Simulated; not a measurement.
# Monolayer T-MgI2: surface electronic structure, part 3 of 3

How far below the vacuum do the levels of monolayer T-MgI2 lie, and where along the normal do they sit?

DFT, PBEsol, plane-wave PAW, default files, scalar-relativistic (the session's first sound run).

So far, ionisation potential, upper face (eV): step 3 (relaxing the atoms) 6.42; step 4 (bands by layer) 6.41.

## (5) With spin–orbit coupling

This step: DFT, PBEsol, plane-wave PAW, default files, with spin-orbit coupling.

Spin–orbit coupling splits and shifts levels of heavy atoms, so the bands are solved again with spinors.

Contents of input.yaml:

```yaml
crystal:
  lattice:
    - [4.1400000002, 0.0, 0.0]
    - [-2.0700000001, 3.5853451718, 0.0]
    - [0.0, 0.0, 18.44]
  atoms:
    - { symbol: I, position: [0.3333333333, 0.6666666667, 0.5899306852] }
    - { symbol: Mg, position: [0.0, 0.0, 0.5] }
    - { symbol: I, position: [0.6666666667, 0.3333333333, 0.4100693148] }
kpoints:
  mp_grid: { grid: [6, 6, 1] }
  band_path:
    path:
      - [0.3333333333333, 0.3333333333333, 0.0]
      - [0.0, 0.0, 0.0]
      - [0.5, 0.0, 0.0]
      - [0.3333333333333, 0.3333333333333, 0.0]
    npoints: 20
scf:
  occupations: { method: fermi_dirac, width: 0.02 }
  n_extra_bands: 16
hamiltonian:
  xc: pbesol
  pseudopotentials: { kind: paw_fr }
output:
  forces: true
  write_potential: true
  volumetric_format: []
  fatbands: true
magnetization:
  noncollinear: true
  spin_orbit: true
```

On the command line:

```
dft run input.yaml --threads 4 --pin off --max-ram 10240MiB --backend cpu --events-out ev --progress --plain --runs-dir out
```

Numbers of over 12 decimals in the logs are rounded to 6 here.

The log of the run:

```text
[...]
non-collinear run that drives no moment, with spin-orbit: no starting moment large enough to seed its density (crystal.atoms[].spin), no starting occupations that ask for one, no magnetisation constraint and no magnetic field, so the semilocal B_xc is pinned to zero
Crystal: 3 atoms, lattice volume = 273.711 Å³
Basis set: ecut = 420 eV, 5269 PW (Γ), exchange–correlation on 60×60×250 points (8 copies of the dense FFT grid, shifted against one another)
Bands: 60, of which v1, the nominal top of the filled ones, is band 44 counted from 1 (43 counted from 0)
Symmetry: 12 space group operations + 12 with time reversal
[...]
k-points: 7 of 36
Projection manifold: j_resolved (fully-relativistic pseudo-atomic orbitals)
[...]
SCF iter   1: F=—  HF=-16785.932185 eV  |F-HF|=—  |Δ(HF+E_count)|=         —  Δρ=1.01e-2  dr2=5.05e-1  dr2_m=0.00e0 (ungated)  ethr=1.17e-3  |M|=0.00e0 ∫|m|=0.00e0 μB  |m|>n=0.0e0 m-floor=0.0e0 τ_xc=0.0e0  β_m=0.30  ⟨swp⟩=3.7  Hψ=1620  notcnv=0
[...]
spin=Noncollinear: Resta preconditioning applied to the charge; magnetization (m_x, m_y, m_z) channels mix plain (no charge-response kernel on spin).
SCF iter   2: F=—  HF=-16785.827498 eV  |F-HF|=—  |Δ(HF+E_count)|=   1.05e-1  Δρ=6.82e-3  dr2=2.00e-1  dr2_m=0.00e0 (ungated)  ethr=1.15e-3  |M|=0.00e0 ∫|m|=0.00e0 μB  |m|>n=0.0e0 m-floor=0.0e0 τ_xc=0.0e0  β_m=0.55  ⟨swp⟩=3.0  Hψ=289  notcnv=0
[...]
SCF iter   7: F=-16785.774688 eV  HF=-16785.774688 eV  |F-HF|=9.52e-9  |Δ(HF+E_count)|=   5.90e-7  Δρ=3.32e-6  dr2=4.46e-8  dr2_m=0.00e0 (ungated)  ethr=2.27e-10  |M|=0.00e0 ∫|m|=0.00e0 μB  |m|>n=0.0e0 m-floor=0.0e0 τ_xc=0.0e0  ⟨swp⟩=16.7  Hψ=1682  notcnv=0
SCF 1 converged in 7 iterations: F = -16785.774688 eV  dr2 = 4.46e-8
[...]
WARN: The input density's exchange-correlation potential varies sharply where the density is thin. Do not read a vacuum level from v_tot or v_xc, or from such a field of the output density. On a cell that repeats whose density bears no net charge and no dipole along the vacuum's axis use v_es (v_loc + v_h of the components); under efield.dipole_correction with no amplitude use v_es + v_field, which holds any external [...]
SCF converged after 7 iterations
Magnetization: |M| = 0.0000 μB,  M = (+0.0000, +0.0000, +0.0000) μB
Absolute magnetization: 0.0000 μB (∫|m|)
  site 0: m = (+0.0000, +0.0000, +0.0000) μB, |m| = 0.0000 μB  (R = 1.20 Å)
  site 1: m = (+0.0000, +0.0000, +0.0000) μB, |m| = 0.0000 μB  (R = 1.20 Å)
  site 2: m = (+0.0000, +0.0000, +0.0000) μB, |m| = 0.0000 μB  (R = 1.20 Å)
Free energy (F): -16785.774688 eV
[...]
Internal energy: -16785.774688 eV  (E = F + TS)
E sigma→0 (E₀):  -16785.774688 eV
Fermi energy:    -0.248535 eV
[...]
--- Forces (eV/Å), atoms counted from 1 ---
  atom   1  I     -0.00000000     0.00000000     0.04024589
  atom   2  Mg     0.00000000     0.00000000     0.00000000
  atom   3  I      0.00000000    -0.00000000    -0.04024589
  max |Σ_I F_I| component: 5.78e-19 eV/Å
--- Band table (eV; the first three rows and the last of 7) ---
  k-point 0: bands = [... 40 lower, -2.1837, -2.1837, -1.8770, -1.8770, 1.8444, 1.8444, 2.5897, 2.5897, ... 12 higher]
  k-point 1: bands = [... 40 lower, -2.5621, -2.5621, -2.1499, -2.1499, 2.5131, 2.5131, 3.2114, 3.2114, ... 12 higher]
  k-point 2: bands = [... 40 lower, -2.9388, -2.9388, -2.3581, -2.3581, 1.8431, 1.8431, 3.2086, 3.2086, ... 12 higher]
  k-point 6: bands = [... 40 lower, -3.0423, -3.0423, -2.8890, -2.8890, 2.2496, 2.2496, 4.2061, 4.2061, ... 12 higher]
```

Elapsed: 41 s, on 4 threads of Intel Xeon Platinum 8488C (Sapphire Rapids), shared host; peak memory 1.7 GiB; 2.6 min of CPU time.

This step gave:

- free energy: -16785.7747 eV
- Fermi energy: -0.2485 eV
- gap on the k-mesh: 3.279 eV
- gap on the path: 3.279 eV
- least direct gap on the path: 3.721 eV
- valence top on path: 0 eV
- ionisation potential, upper face: 6.047 eV
- upper vacuum level less the lowest empty level (Kohn–Sham affinity): 2.768 eV
- ionisation potential, lower face: 6.047 eV

Electronic bands along the path, in eV, zero at the valence-band maximum; v1 is the highest filled band, c1 the lowest empty one:

| point | v4 | v3 | v2 | v1 |
| --- | --- | --- | --- | --- |
| K | -1.17 | -1.17 | -1.01 | -1.01 |
| halfway | -1.03 | -1.03 | -0.57 | -0.57 |
| Γ | -0.31 | -0.31 | 0.00 | 0.00 |
| halfway | -0.92 | -0.92 | -0.38 | -0.38 |
| M | -1.32 | -1.32 | -0.60 | -0.60 |
| halfway | -1.24 | -1.24 | -0.85 | -0.85 |
| K | -1.17 | -1.17 | -1.01 | -1.01 |

Side by side:

| quantity | this run | base run | difference |
| --- | --- | --- | --- |
| ionisation potential, upper face (eV) | 6.047 | 6.4147 | -0.368 |
| upper vacuum level less the lowest empty level (Kohn–Sham affinity) (eV) | 2.768 | 2.7786 | -0.0106 |
| gap on the k-mesh (eV) | 3.2789 | 3.6361 | -0.357 |

One result that differs is the gap on the k-mesh, 3.28 eV against 3.64 eV.

## (6) Results

| Quantity | Value |
| --- | --- |
| ionisation potential | 6.41 eV |
| electron affinity (Kohn–Sham) | 2.78 eV |

What this shows: The valence top of monolayer T-MgI2 lies 6.41 eV below the vacuum and the lowest empty level 2.78 eV without spin–orbit coupling (6.05 and 2.77 eV with it). The gap on the path is indirect, from Γ to M. The scalar-relativistic gap is 0.20 eV wider than in the crystal as given, the usual direction, since the bands that disperse along the stacking narrow in few sheets; relaxation of the sheet may add to it. At 21.2 eV the valence spectrum has its highest listed peaks within 9.65 eV at 0.6 eV (I 5p), 1.4 eV (I 5p), 1.8 eV (I 5p), 2.7 eV (I 5p) and 2.9 eV (I 5p). At 1486.7 eV the valence spectrum has its highest listed peaks within 13 eV at 0.6 eV (I 5p), 1.4 eV (I 5p), 2.7 eV (I 5p), 2.9 eV (I 5p) and 11.2 eV (I 5s). The shell named is the one with most of the intensity, cross sections included, not always the one with most states there. In the main run, from 1486.7 eV towards hard X-rays the I 5s share grows by 18 points, as its cross section falls more slowly with photon energy than those of the shells it gains on. With spin-orbit coupling on, the ionisation potential moves from 6.41 to 6.05 eV. The in-plane lattice is the parent's, not this functional's own, and band edges are sensitive to such strain. The affinity uses the Kohn–Sham gap, which is too small, so the true affinity is lower and the true ionisation potential usually higher.

[Logs are printed without paths, hosts, clocks, repeated set-up lines and the standing remarks that a program may print on its own settings, such as how far it seeks lower states.]

[Hosts, paths, dates, database ids (printed as entryN), source tags and the programs' standing remarks are cut or masked in the printed files.]

[Maps of the electrostatic potential energy from the program leave out the sawtooth potential of an applied field or a dipole correction, so their vacuum need not be flat; work functions include it.]
